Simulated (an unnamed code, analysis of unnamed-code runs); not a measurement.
**V_O (site 2) in Li3VO4 (Pmn2_1): charge-transition levels and formation energies**

Wanted: the transition levels of a vacancy in Li3VO4 (Pmn2_1), from a cell of 64 host atoms with 1 O taken out.

Method: place-levels on LDA runs: charge-transition levels and formation energies with image-charge correction and potential alignment at the atomic sites, in the unnamed code.

## (1) Starting point

The cell holds 63 atoms: 24 Li, 8 V and 31 O. Cell: a = 9.480 Å, b = 9.480 Å, c = 9.480 Å, α = 98.5°, β = 111.6°, γ = 119.0°. It derives from Li3VO4 (space group Pmn2_1). Nearest the centre at fractional (0.373, 0.555, 0.318): V30 at 1.70 Å, Li5 at 1.92 Å, Li10 at 1.92 Å, Li20 at 1.94 Å, O62 at 2.76 Å, O45 at 2.81 Å, O50 at 2.81 Å, Li17 at 2.89 Å.

Known beforehand: the electronic dielectric constant, (3.25, 3.13, 3.33), and the static one, (6.65, 6.29, 7.70), from a response run on this crystal (DFPT, PBEsol) at that run's own cell.

The cell's shortest repeat is 9.5 Å.

## (2) Charge states

A transition level is the Fermi level at which two charge states cost the same, so each charge needs its own total energy, at its own relaxed structure.

Random displacements of about 0.08 Å break the site symmetry at the start, so that the relaxation can reach a distorted minimum if there is one. Forces are taken at the zone centre alone. The cell holds 1 electron fewer than the neutral one, with a uniform background that keeps it neutral on the whole. The electron count is odd, so at least one spin is unpaired; this run locks the moment at 1 μB.

The sampling was tested on the host first: at the k-points planned (1x1x1 Gamma-centred) its energy lies 0.001 eV an atom from the dense-mesh value, under the bound of 0.02 eV set for this test; that bounds the host's error, not the defect's.

One of the inputs; charge, spin and start change from state to state.

qp1_M1.relax_smeared/input.yaml reads:

```yaml
crystal:
  lattice:
    - [-6.18849639, 5.3281041, 4.81457782]
    - [6.18849639, -5.3281041, 4.81457782]
    - [6.18849639, 5.3281041, -4.81457782]
  atoms:
    - { symbol: Li, position: [0.33902081, 0.12914488, 0.45730093] }
    - { symbol: Li, position: [0.33902081, 0.62914488, 0.95730093] }
    - { symbol: Li, position: [0.83902081, 0.12914488, 0.95730093] }
[... 2 atom lines left out ...]
    - { symbol: Li, position: [0.42184395, 0.88171988, 0.79269907] }
[... 4 atom lines left out ...]
    - { symbol: Li, position: [0.92184395, 0.12914488, 0.54012407] }
[... 3 atom lines left out ...]
    - { symbol: Li, position: [0.83902081, 0.38171988, 0.20987593] }
[... 2 atom lines left out ...]
    - { symbol: Li, position: [0.09032445, 0.75564519, 0.83467926] }
[... 2 atom lines left out ...]
    - { symbol: Li, position: [0.17096593, 0.25564519, 0.91532074] }
    - { symbol: Li, position: [0.17096593, 0.75564519, 0.41532074] }
[... 8 atom lines left out ...]
    - { symbol: V, position: [0.66628244, 0.00074878, 0.16553366] }
[... 2 atom lines left out ...]
    - { symbol: O, position: [0.21600808, 0.66916639, 0.77390819] }
[... 2 atom lines left out ...]
    - { symbol: O, position: [0.40996994, 0.32435988, 0.08561006] }
    - { symbol: O, position: [0.40996994, 0.82435988, 0.58561006] }
    - { symbol: O, position: [0.90996994, 0.32435988, 0.58561006] }
[... 2 atom lines left out ...]
    - { symbol: O, position: [0.21600808, 0.94209989, 0.04684169] }
[... 2 atom lines left out ...]
    - { symbol: O, position: [0.1452582, 0.44209989, 0.97609181] }
    - { symbol: O, position: [0.1452582, 0.94209989, 0.47609181] }
[... 1 atom line left out ...]
    - { symbol: O, position: [0.6452582, 0.94209989, 0.97609181] }
[... 2 atom lines left out ...]
    - { symbol: O, position: [0.6452582, 0.16916639, 0.20315831] }
[... 1 atom line left out ...]
    - { symbol: O, position: [0.37265741, 0.05501311, 0.81764429] }
[... 8 atom lines left out ...]
    - { symbol: O, position: [0.48874982, 0.82435988, 0.16438994] }
    - { symbol: O, position: [0.98874982, 0.32435988, 0.16438994] }
    - { symbol: O, position: [0.98874982, 0.82435988, 0.66438994] }
  supercell: [1, 1, 1]
  defects: [{ vacancy: 53 }]
total_charge: 1
basis:
  ecutwfc: 420
  xc_grid: 2
hamiltonian:
  xc: lda
kpoints:
  mp_grid: { grid: [1, 1, 1] }
magnetization:
  spin_polarized: true
  initial_magnetization: 1
  spin_locking: { lock_magnetization: hard }
scf:
  occupations: { method: fermi_dirac, width: 0.01 }
  max_iter: 100
output:
  forces: true
  charged_corrections: { epsilon: [3.25, 3.13, 3.33], static_epsilon: [6.65, 6.29, 7.7] }
relax:
  f_tol: 0.01
  max_steps: 80
  random_displacement: { amplitude: 0.08, seed: 7 }
checkpoint:
  write: "../qp1_M1.relax_smeared.run"
  compress: false
  write_wavefunctions: true
  write_every: 100000
```

Run with:

```bash
$ dft run input.yaml --threads 4 --pin off --max-ram 7536MiB --backend cpu --events-out ev --progress --plain --runs-dir out
```

The run of this state that the levels use, under LDA:

qp1_M1.point/input.yaml reads:

```yaml
crystal:
  checkpoint: "../qp1_M1.relax_smeared.run"
  host: checkpoint
total_charge: 1
basis:
  ecutwfc: 420
  xc_grid: 2
hamiltonian:
  xc: lda
kpoints:
  mp_grid: { grid: [1, 1, 1] }
magnetization:
  spin_polarized: true
  initial_magnetization: 1
  spin_locking: { lock_magnetization: hard }
scf:
  occupations: { method: fermi_dirac, width: 0.01 }
  max_iter: 100
output:
  forces: true
  eigenvalues: true
  charged_corrections:
    epsilon: [3.25, 3.13, 3.33]
    static_epsilon: [6.65, 6.29, 7.7]
    defect_position: [0.372657, 0.555013, 0.317644]
  eigenstates: { localisation: true }
  populations: true
  efg: {}
  band_densities: [{ bands: [v1, v1] }, { bands: [c1, c1] }]
  write_density: true
  write_potential: true
  volumetric_format: npy
  elf: true
checkpoint:
  write: "../qp1_M1.point.run"
  compress: false
  write_wavefunctions: false
  write_every: 100000
```

Relaxations under LDA at the zone centre alone; times on 4 threads of Arm Neoverse V1, shared host:

| charge | moment (μB) | occupations | outcome | steps | largest displacement against the far atoms (Å) | time |
| --- | --- | --- | --- | --- | --- | --- |
| +1 | 1 | fermi-dirac | converged | 7 | 0.55 | 66 s |
| 0 | 0 | fermi-dirac | converged | 7 | 0.20 | 29 s |

Single points under LDA at the zone centre alone; times on 4 threads of Arm Neoverse V1, shared host:

| charge | moment (μB) | occupations | outcome | time |
| --- | --- | --- | --- | --- |
| +1 | 1 | fermi-dirac | converged | 28 s |
| 0 | 0 | fermi-dirac | converged | 8.7 s |

Distances (Å) from the ideal centre to the nearest atoms after relaxation with LDA:

| charge | moment (μB) | 1. | 2. | 3. | 4. | 5. | 6. |
| --- | --- | --- | --- | --- | --- | --- | --- |
| 0 | 0 | V 1.90 | Li 2.00 | Li 2.01 | Li 2.09 | O 2.75 | O 2.80 |
| +1 | 1 | V 1.89 | Li 2.22 | Li 2.23 | Li 2.49 | O 2.75 | O 2.84 |

## (3) Placing the levels, LDA

A charged cell interacts with its images and the background, and its potential has another zero than the host's. place-levels removes the first by a point-charge model, screened by the static dielectric constant since the ions have relaxed around the charge, and the second by comparing potentials at atoms far from the defect.

The host is a run of the defect-free crystal in the same cutoffs, grids and k-points, so that basis and sampling errors cancel in part in the differences. Its band edges come from a run of the primitive cell that searches the zone for them. Chemical potentials are energies per atom of O (O2 molecule), run with the same functional and cutoff.

levels.point.yaml reads:

```yaml
host:
  run: host.point.run
  levels_from: { run: edges.point.run }
states: [qp1_M1.point.run, q0.point.run]
geometry_from:
  qp1_M1.point.run: qp1_M1.relax_smeared.run
  q0.point.run: q0.relax_smeared.run
  host.point.run: host.relax.run
chemical_potentials:
  O:
    energy: -552.351713
    dataset: "<sha256 of the dataset>"
epsilon: [3.25, 3.13, 3.33]
static_epsilon: [6.65, 6.29, 7.7]
vertical:
  - { from: qp1_M1.point.run, to: qp1_M1.point_neutral.run }
```

Run with:

```bash
$ dft place-levels levels.point.yaml -- --threads 4 --pin off --max-ram 7536MiB
```

Numbers of over 12 decimals in the logs are rounded to 6 here.

What it wrote:

```text
[... repeated set-up lines and file paths are left out, and long positions are rounded to six places ...]
(+1/0) 2.653 eV above the valence edge, 1.452 eV under the conduction edge
formation energy of charge +1: +3.344 eV with the Fermi level at the valence edge
formation energy of charge 0: +5.997 eV with the Fermi level at the valence edge
vertical +1 to 0: no energy, since no alignment is typed
  the change from vertical[0].from (qp1_M1.point.run) to vertical[0].to (qp1_M1.point_neutral.run): by its spins about the atoms it stands at 0.144 0.496 0.149, with an rms radius of about 1.7 Å (0.9 1.0 1.0 Å across the planes of the cell's vectors); [...]
  edges by lda of host.levels_from (edges.point.run), its mesh sampled to repeats of 26.64 Å (the valence edge +0.051 eV and the conduction edge -0.003 eV from those of the host's own run), gap 4.105 eV; the host is sampled to repeats of 9.48 Å
  the defect's cells are sampled to repeats of 9.48 Å, like sampling
  charge +1: -45013.4699 eV with its correction of +0.193 eV, at epsilon [6.65, 6.29, 7.7], aligned at sites: -0.1591 eV, mean over 20 atomic sites at or beyond 4.74 Å from the host's site at [0.3726, 0.5550, 0.3176] by the defect at [0.3727, 0.5550, 0.3176], [...]
  charge 0: +0.000 eV for its dipole among its images, +0.062 omitted
  of states[0] (qp1_M1.point.run): its only k-point is the zone centre, where a defect's energies can be off by tenths of an eV or more: see "From the zone centre to a mesh" in the quickstart; [...]
  of states[1] (q0.point.run): its only k-point is the zone centre, where a defect's energies can be off by tenths of an eV or more: see "From the zone centre to a mesh" in the quickstart; [...]
  of vertical[0].from (qp1_M1.point.run): its only k-point is the zone centre, where a defect's energies can be off by tenths of an eV or more: see "From the zone centre to a mesh" in the quickstart; [...]
  of vertical[0].to (qp1_M1.point_neutral.run): its only k-point is the zone centre, where a defect's energies can be off by tenths of an eV or more: see "From the zone centre to a mesh" in the quickstart
```

The job ended after 0.27 s (4 threads of Arm Neoverse V1, shared host).

Levels between the charges placed, in eV above the valence top:

|  | gap (eV) | (+1/0) |
| --- | --- | --- |
| LDA | 4.10 | 2.65 |

Corrections by state:

| charge | moment (μB) | image terms and alignment (eV) | band filling (eV) | ε used | over the lowest of its charge, as the program ranks them, band filling apart (eV) |
| --- | --- | --- | --- | --- | --- |
| +1 | 1.0 | 0.193 | - | principal values (6.29, 6.65, 7.70) | 0.000 |
| 0 | 0.0 | 0.000 | - | - | 0.000 |

The charged structures listed were also run neutral, and place-levels reads from each pair, by the potential or the spins, how wide the charge is by which they differ; that can be the carrier of either run.

| charge | rms radius (Å) | spread where it is widest against the cell (Å) | wide from (Å) | reading |
| --- | --- | --- | --- | --- |
| +1 | 1.7 | 0.94 | 1.24 | narrow |

The neutral runs of these pairs need not share the spin of the lowest neutral state, and very wide values only mean spread over the cell.

From the program's caveats on the states, each cut to its opening words:

- charge +1 (1 μB), 0: its only k-point is the zone centre, where a defect's energies can be off by tenths of an eV or more
- charge +1 (1 μB): the far atoms show a dipole or second moment of the defect's charge, for which the correction takes or leaves out 0.065 eV: further moments aren't read, and [...]
- charge +1 (1 μB): it set out from the moments of a save, which an earlier run chose
- charge +1 (1 μB): flagged: stability check not made
- charge 0: the far atoms show a dipole or second moment of the defect's charge, for which the correction takes or leaves out 0.062 eV: further moments aren't read, and [...]

Chemical potentials of the elements' reference phases, run alike. Formation energy by charge state (elemental references; gap 4.10 eV):

| charge | at valence top (eV) | at conduction bottom (eV) | correction included (eV) |
| --- | --- | --- | --- |
| +1 | 3.34 | 7.45 | 0.19 |
| 0 | 6.00 | 6.00 | 0.00 |

| Fermi level (eV) | lowest formation energy (eV) |
| --- | --- |
| 0.00 | 3.34 |
| 0.37 | 3.72 |
| 0.75 | 4.09 |
| 1.12 | 4.46 |
| 1.49 | 4.84 |
| 1.86 | 5.21 |
| 2.24 | 5.58 |
| 2.61 | 5.96 |
| 2.99 | 6.00 |
| 3.36 | 6.00 |
| 3.73 | 6.00 |
| 4.10 | 6.00 |

## (4) Outcome

* gap of the host: 4.10 eV (LDA)
* level (plus 1/0): 2.65 eV above the valence top
* lowest of the charges placed, just above the valence top (0.02 eV): +1
* lowest of the charges placed, just below the conduction bottom (0.02 eV): 0
* lowest formation energy at mid-gap of the charges run, elemental references: 5.40 eV

**Reading.** Of the charges placed (0 and +1), the lowest changes at 2.65 eV (+1/0) above the valence top, in a gap of 4.10 eV. Charges above +1 and below 0 were not placed, so these runs say nothing of levels that involve them. States placed: +1 at 1 μB; 0 at 0 μB. Other spin states or structures, where not listed, weren't placed. What this leaves open: sampling at the zone centre alone can move energies of charged and open-shell states by tenths of an eV or more in cells of this size; LDA makes the gap too small and tends to spread out bound carriers; where a gas molecule sets a chemical potential or the host's formation energy, its binding is uncorrected.

[Logs are printed without paths, hosts, clocks, repeated set-up lines and the standing remarks that a program may print on its own settings, such as how far it seeks lower states.]

[Hosts, paths, dates, database ids (printed as entryN), source tags and the programs' standing remarks are cut or masked in the printed files.]

[Where a table of states has a column of steps, it counts the stored structures, which are thinned; the runs took as many ionic steps or more.]

[A defect's name tells the site on which it was built; relaxed atoms can leave that site.]

[For some hosts the program warned that the k-mesh of the response run may be too coarse for force constants and the static dielectric constant; such warnings are not shown here.]
